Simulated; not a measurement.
## CeAg (Pm-3m): relaxing the cell for a phonon run

Aim: bring CeAg (Pm-3m) to small forces and stress, as phonons need.

Program: an electronic-structure code. Level of theory: DFT PBEsol, scalar-relativistic, plane waves, PAW. Results are calculated unless marked as measured.

Most raw output is cut from this account.

In doubt: a part-filled 4f shell, where there is one, can sit in one of many states (steps 2, 3, 4, 6, 7, 8, 9), so energies may not be the lowest and differences between runs may mislead; derivatives with an open 4f shell can jump between states (steps 2, 3, 4, 6, 7, 8, 9), which bears on forces and vibrations; warnings of the run leave room for a lower electronic state (step 3), so energies may not be the lowest and differences between runs may mislead.

**1. Starting point**

The structure is cubic, space group Pm-3m (No. 221). Conventional cell: a = 3.780 Å, b = 3.780 Å, c = 3.780 Å, α = 90.00°, β = 90.00°, γ = 90.00°. Ce has 8 Ag at 3.27 Å nearest. Ag has 8 Ce at 3.27 Å nearest. Farther neighbours are not listed.

**2. A magnetic order at the starting cell, 2 atoms**

Phonons depend on the magnetic state, so simple orders are compared first, at the starting cell. This run starts ferromagnetic.

Input file input.yaml:

```yaml
crystal:
  lattice:
    - [3.78, 0.0, 0.0]
    - [0.0, 3.78, 0.0]
    - [0.0, 0.0, 3.78]
  atoms:
    - { symbol: Ce, position: [0.5, 0.5, 0.5], spin: 1.0 }
    - { symbol: Ag, position: [0.0, 0.0, 0.0] }
kpoints:
  mp_grid: { grid: [8, 8, 8] }
hamiltonian:
  xc: pbesol
scf:
  occupations: { method: gaussian, width: 0.05 }
  max_iter: 100
output:
  forces: true
  stress: true
  eigenvalues: true
  populations: true
magnetization:
  spin_polarized: true
```

Launch:

```bash
> dft run input.yaml --threads 8 --pin off --max-ram 14336MiB --backend cpu --events-out ev --progress --plain --runs-dir out
```

Elapsed: 22 s, on 8 threads of Arm Neoverse V2, shared host; peak memory 1.1 GiB.

This step gave:

```
magnetization          : 1.070 μB
absolute magnetization : 1.078 μB
site moments           : 0.9358, 0.01123 μB
pressure               : -5.211 GPa
volume per atom        : 27.01 Å³
gap on the k-mesh      : 0 eV
```

The cell carries a net spin moment of 1.07 μB and an absolute one of 1.08 μB.

**3. A magnetic order at the starting cell, 4 atoms**

Phonons depend on the magnetic state, so simple orders are compared first, at the starting cell. This run starts antiferromagnetic, q = (0.5, 0.5, 0.5).

System of this step: CeAg (Pm-3m). It takes space group Pm-3m (No. 221, cubic). Conventional cell: a = 3.780 Å, b = 3.780 Å, c = 3.780 Å, α = 90.00°, β = 90.00°, γ = 90.00°. Ce has 8 Ag at 3.27 Å nearest. Nearest to Ag lie 8 Ce at 3.27 Å. Farther neighbours are not listed.

input.yaml, the sections that differ from step 2:

```yaml
crystal:
  lattice:
    - [3.78, 3.78, 0.0]
    - [3.78, 0.0, 3.78]
    - [3.78, 0.0, -3.78]
  atoms:
    - { symbol: Ce, position: [0.5, 0.25, 0.75], spin: 1.0 }
    - { symbol: Ce, position: [0.5, 0.75, 0.25], spin: -1.0 }
    - { symbol: Ag, position: [0.0, 0.0, 0.0] }
    - { symbol: Ag, position: [0.0, 0.5, 0.5] }
# kpoints, hamiltonian, scf, output, magnetization: as in step 2
```

Run time: 20 s. Hardware: 8 threads; peak memory 1.4 GiB.

This step gave:

| Property | Result |
| --- | --- |
| absolute magnetization | 1.744 μB |
| site moments | 0.8261, -0.8261, -1.79e-17, 1.79e-17 μB |
| pressure | -5.004 GPa |

The cell carries a net spin moment of 0.00 μB and an absolute one of 1.74 μB, so the moments cancel.

**4. A magnetic order at the starting cell, 4 atoms (run 2)**

Phonons depend on the magnetic state, so simple orders are compared first, at the starting cell. This run starts antiferromagnetic, q = (0, 0, 0.5).

input.yaml, the sections that differ from step 3:

```yaml
crystal:
  lattice:
    - [3.78, 0.0, 0.0]
    - [0.0, 3.78, 0.0]
    - [0.0, 0.0, 7.56]
  atoms:
    - { symbol: Ce, position: [0.5, 0.5, 0.25], spin: 1.0 }
    - { symbol: Ce, position: [0.5, 0.5, 0.75], spin: -1.0 }
    - { symbol: Ag, position: [0.0, 0.0, 0.0] }
    - { symbol: Ag, position: [0.0, 0.0, 0.5] }
kpoints:
  mp_grid: { grid: [8, 8, 4] }
# hamiltonian, scf, output, magnetization: as in step 3
```

Wall time 6.3 s (8 threads); peak memory 0.79 GiB.

The cell carries a net spin moment of 0.00 μB and an absolute one of 2.15 μB, so the moments cancel.

**5. The orders compared**

An antiferromagnetic start is carried into the relaxation if it ends more than 3 meV per atom below the ferromagnetic start.

Numbers from this step:

| Item | Value |
| --- | --- |
| start carried on | ferromagnetic |

Orders, by row:

```csv
starting order,atoms,energy from the first start (meV/atom),largest moment (μB),gap on mesh (eV),net moment of the cell (μB),order kept
ferromagnetic,2,0,0.94,0,1.07,yes
"antiferromagnetic, q = (0.5, 0.5, 0.5)",4,9.7,0.83,0,0,yes
"antiferromagnetic, q = (0, 0, 0.5)",4,1.3,0.94,0,0,yes
```

The start carried on is the ferromagnetic one.

**6. Probe on a coarse mesh**

A quick single point on a coarse mesh tells whether the cell has a gap and how far it is from rest, which sets the k mesh and smearing that follow.

System of this step: CeAg (Pm-3m). Symmetry: Pm-3m, No. 221, cubic system. Conventional cell: a = 3.780 Å, b = 3.780 Å, c = 3.780 Å, α = 90.00°, β = 90.00°, γ = 90.00°. Nearest to Ce lie 8 Ag at 3.27 Å. Ag has 8 Ce at 3.27 Å nearest. Farther neighbours are not listed.

input.yaml, the sections that differ from step 4:

```yaml
crystal:
  lattice:
    - [3.78, 0.0, 0.0]
    - [0.0, 3.78, 0.0]
    - [0.0, 0.0, 3.78]
  atoms:
    - { symbol: Ce, position: [0.5, 0.5, 0.5], spin: 1.0 }
    - { symbol: Ag, position: [0.0, 0.0, 0.0] }
kpoints:
  mp_grid: { grid: [6, 6, 6] }
scf:
  occupations: { method: gaussian, width: 0.1 }
  lower_state_search: "off"
# hamiltonian, output, magnetization: as in step 4
```

Run time: 2.1 s. Hardware: 8 threads; peak memory 0.39 GiB.

Numbers from this step:

| Item | Value |
| --- | --- |
| magnetization | 0.9105 μB |
| absolute magnetization | 0.9247 μB |
| site moments | 0.8424, -0.003145 μB |
| pressure | -5.022 GPa |

The coarse mesh shows no gap and a pressure of -5.0 GPa.

**7. Bringing the structure to rest**

Harmonic phonons are second derivatives at a point where the forces vanish, and they are wanted at zero stress, so atoms and cell are relaxed first.

input.yaml, the sections that differ from step 6:

```yaml
crystal:
  lattice:
    - [3.78, 0.0, 0.0]
    - [0.0, 3.78, 0.0]
    - [0.0, 0.0, 3.78]
  atoms:
    - { symbol: Ce, position: [0.5, 0.5, 0.5], spin: 0.93 }
    - { symbol: Ag, position: [0.0, 0.0, 0.0] }
kpoints:
  mp_grid: { grid: [12, 12, 12] }
scf:
  occupations: { method: gaussian, width: 0.1 }
relax:
  adjacent_minimum: "off"
  f_tol: 0.005
  max_steps: 80
  cell: { stress_tol: 0.05 }
# hamiltonian, output, magnetization: as in step 6
```

Elapsed: 11 s, on 8 threads; peak memory 0.57 GiB; 74 s of CPU time.

Step by step:

| step | energy less that of the first step (eV) | largest force component (eV/Å) | pressure (GPa) | volume (Å³) |
| --- | --- | --- | --- | --- |
| 1 | 0.0000 | 0.0000 | -5.13 | 54.01 |
| 2 | -0.0945 | 0.0000 | 1.07 | 47.77 |
| 3 | -0.0969 | 0.0000 | -0.21 | 48.74 |
| 4 | -0.0970 | 0.0000 | -0.01 | 48.58 |
| 5* | -0.0961 | 0.0000 | -0.01 | 48.58 |

Relaxation steps marked * repeat the geometry before them on a plane-wave basis chosen anew for their cell, so energy and pressure can jump there.

Forces are held to the 48 operations that the run works with; a distortion that breaks them can't arise in this run.

| conventional cell, symmetrised | before | after | change |
| --- | --- | --- | --- |
| a (Å) | 3.780 | 3.649 | -3.5 % |
| b (Å) | 3.780 | 3.649 | -3.5 % |
| c (Å) | 3.780 | 3.649 | -3.5 % |
| volume (Å³/atom) | 27.01 | 24.29 | -10.1 % |

Final coordinates:

```xyz
2
Lattice="3.6488 0.0000 0.0000 0.0000 3.6488 0.0000 0.0000 0.0000 3.6488" Properties=species:S:1:pos:R:3 pbc="T T T"
Ce    1.8244    1.8244    1.8244
Ag    0.0000    0.0000    0.0000
```

Numbers from this step:

- magnetization: 0.9947 μB
- absolute magnetization: 1.001 μB
- site moments: 0.8254, 0.01424 μB
- pressure: -0.006015 GPa
- volume per atom: 24.29 Å³

In this step the volume went from 27.01 to 24.29 Å³/atom.

**8. Bringing the structure to rest**

The relaxation is repeated from its end on the same settings, as a check that it has come to rest.

input.yaml, the sections that differ from step 7:

```yaml
crystal:
  lattice:
    - [3.648765256, 0.0, 0.0]
    - [0.0, 3.648765256, 0.0]
    - [0.0, 0.0, 3.648765256]
  atoms:
    - { symbol: Ce, position: [0.5, 0.5, 0.5], spin: 0.91 }
    - { symbol: Ag, position: [0.0, 0.0, 0.0] }
output:
  forces: true
  stress: true
  eigenvalues: true
  populations: true
  write_density: true
  write_potential: true
  elf: true
  volumetric_format: npy
# kpoints, hamiltonian, scf, magnetization, relax: as in step 7
```

The job ended after 4.8 s (8 threads; peak memory 0.54 GiB).

Little changed from the start: no atom moved by 0.005 Å and no cell edge by 0.1 %.

Numbers from this step:

```
pressure : -0.006039 GPa
```

Spin density in the ac plane at fractional y = 0.000, with atoms of Ag within 0.2 Å of it.

Values in units of 1e-2 e/Å³, 14 rows by 14 columns, each cell a mean:
```
0.3 0.2 0.4 0.2 0.0 0.1 0.1 0.1 0.1 0.0 0.0 0.3 0.3 0.2
0.8 0.2 0.0 0.0 0.1 0.1 0.2 0.2 0.2 0.1 0.1 0.0 0.0 0.3
0.5 0.2 0.0 0.1 0.2 0.3 0.4 0.4 0.4 0.3 0.2 0.1 0.0 0.3
0.0 0.0 0.1 0.3 0.4 0.6 0.7 0.8 0.7 0.6 0.4 0.2 0.1 0.0
0.0 0.1 0.2 0.4 0.6 0.9 1.1 1.2 1.1 0.8 0.6 0.3 0.1 0.0
0.0 0.1 0.2 0.5 0.8 1.2 1.5 1.6 1.4 1.1 0.7 0.4 0.2 0.1
0.1 0.1 0.2 0.5 0.9 1.3 1.7 1.8 1.6 1.2 0.8 0.4 0.2 0.1
0.1 0.1 0.2 0.5 0.8 1.2 1.6 1.7 1.5 1.1 0.7 0.4 0.2 0.1
0.0 0.1 0.2 0.4 0.7 1.0 1.2 1.3 1.2 0.9 0.6 0.3 0.1 0.1
0.0 0.0 0.1 0.3 0.5 0.7 0.8 0.9 0.8 0.6 0.4 0.2 0.1 0.0
0.3 0.1 0.0 0.2 0.3 0.4 0.5 0.5 0.5 0.4 0.3 0.1 0.0 0.2
0.8 0.2 0.0 0.0 0.1 0.2 0.2 0.2 0.2 0.2 0.1 0.0 0.0 0.4
0.5 0.2 0.2 0.1 0.0 0.1 0.1 0.1 0.1 0.1 0.0 0.2 0.2 0.2
0.1 0.5 0.8 0.3 0.0 0.0 0.1 0.1 0.0 0.0 0.0 0.5 0.8 0.3
```
Columns run along a (3.6 Å), rows up along c (3.6 Å). Atoms in or near the plane, at fractional coordinates: Ag at (0.00, 0.00).

Valence density in the ac plane at fractional y = 0.000, with atoms of Ag within 0.2 Å of it. It is the smooth field of the valence electrons, not physical close to the nuclei.

Values in e/Å³, 14 rows by 14 columns, each cell a mean:
```
16 12  6  2  0  0  0  0  0  0  1  2  7 14
 9  7  3  1  0  0  0  0  0  0  0  1  4  7
 3  2  1  0  0  0  0  0  0  0  0  1  1  2
 1  1  0  0  0  0  0  0  0  0  0  0  0  1
 0  0  0  0  0  0  0  0  0  0  0  0  0  0
 0  0  0  0  0  0  0  0  0  0  0  0  0  0
 0  0  0  0  0  0  0  0  0  0  0  0  0  0
 0  0  0  0  0  0  0  0  0  0  0  0  0  0
 0  0  0  0  0  0  0  0  0  0  0  0  0  0
 1  0  0  0  0  0  0  0  0  0  0  0  0  0
 2  1  1  0  0  0  0  0  0  0  0  0  1  2
 7  5  3  1  0  0  0  0  0  0  0  1  3  6
15 11  5  1  0  0  0  0  0  0  1  2  7 12
20 15  7  2  1  0  0  0  0  0  1  3  9 16
```
Columns run along a (3.6 Å), rows up along c (3.6 Å). Atoms in or near the plane, at fractional coordinates: Ag at (0.00, 0.00).

Electrostatic potential energy in the ac plane at fractional y = 0.000, with atoms of Ag within 0.2 Å of it. With pseudopotentials it is smooth inside the atoms' cores, unlike the true potential.

Ten even steps from '0' (-26 eV) to '9' (18 eV), each cell a mean:
```
00158999997410
01368999998521
34589999999754
77899999999987
99999999999999
99999999999999
99999999999999
99999999999999
99999999999999
78899999999988
45689999999865
12368999998531
00258999997410
00147999997300
```
Columns run along a (3.6 Å; values clipped at the 3rd and 97th percentile), rows up along c (3.6 Å). Atoms in or near the plane, at fractional coordinates: Ag at (0.00, 0.00).

In this step the volume went from 24.29 to 24.29 Å³/atom.

**9. Tight relaxation**

Phonons need a cell at rest on their own settings, so the relaxation is repeated with tight tolerances on forces and stress on the k mesh and occupations of the first response run.

input.yaml, the sections that differ from step 8:

```yaml
scf:
  occupations: { method: gaussian, width: 0.15 }
output:
  forces: true
  stress: true
  eigenvalues: true
  populations: true
relax:
  adjacent_minimum: "off"
  f_tol: 0.001
  max_steps: 60
  cell: { stress_tol: 0.01 }
# crystal, kpoints, hamiltonian, magnetization: as in step 8
```

Elapsed: 8.3 s, on 8 threads; peak memory 0.55 GiB; 56 s of CPU time.

Step by step:

| step | energy less that of the first step (eV) | largest force component (eV/Å) | pressure (GPa) | volume (Å³) |
| --- | --- | --- | --- | --- |
| 1 | 0.0000 | 0.0000 | 0.23 | 48.58 |
| 2 | -0.0001 | 0.0000 | -0.09 | 48.83 |
| 3 | -0.0001 | 0.0000 | 0.00 | 48.76 |
| 4* | -0.0001 | 0.0000 | 0.00 | 48.76 |

Relaxation steps marked * repeat the geometry before them on a plane-wave basis chosen anew for their cell, so energy and pressure can jump there.

The run keeps the 48 symmetry operations that it works with, so distortions that break them were not tested.

```csv
"conventional cell, symmetrised",before,after,change
a (Å),3.649,3.653,+0.1 %
b (Å),3.649,3.653,+0.1 %
c (Å),3.649,3.653,+0.1 %
volume (Å³/atom),24.29,24.38,+0.4 %
```

Final coordinates:

```xyz
2
Lattice="3.6534 0.0000 0.0000 0.0000 3.6534 0.0000 0.0000 0.0000 3.6534" Properties=species:S:1:pos:R:3 pbc="T T T"
Ce    1.8267    1.8267    1.8267
Ag    0.0000    0.0000    0.0000
```

Numbers from this step:

| Item | Value |
| --- | --- |
| magnetization | 1.012 μB |
| absolute magnetization | 1.018 μB |
| site moments | 0.8445, 0.01563 μB |
| pressure | -8.86e-4 GPa |
| volume per atom | 24.38 Å³ |

The forces vanish by symmetry and the pressure is -0.001 GPa, within the tolerances set. The cell now holds 24.38 Å³/atom.

**10. Summary of results**

* space group after relaxation (within 0.01 Å): Pm-3m
* lattice constant a: 3.653 Å
* lattice constant b: 3.653 Å
* lattice constant c: 3.653 Å
* volume per atom: 24.4 Å³

The forces vanish by symmetry and the pressure is -0.001 GPa, within the tolerances set. The cell now holds 24.38 Å³/atom. The relaxation keeps the symmetry of its start, so it says nothing on stability against lower symmetry. The magnetic state is the one that the run reached from its starting moments; a lower one was not ruled out. The 4f shell is treated without a U, so valence and screening may be off. Spin-orbit coupling is left out, which can matter for the heavy elements here.

[Logs are printed without paths, hosts, clocks, repeated set-up lines and the standing remarks that a program may print on its own settings, such as how far it seeks lower states.]

[Hosts, paths, dates, database ids (printed as entryN), source tags and the programs' standing remarks are cut or masked in the printed files.]
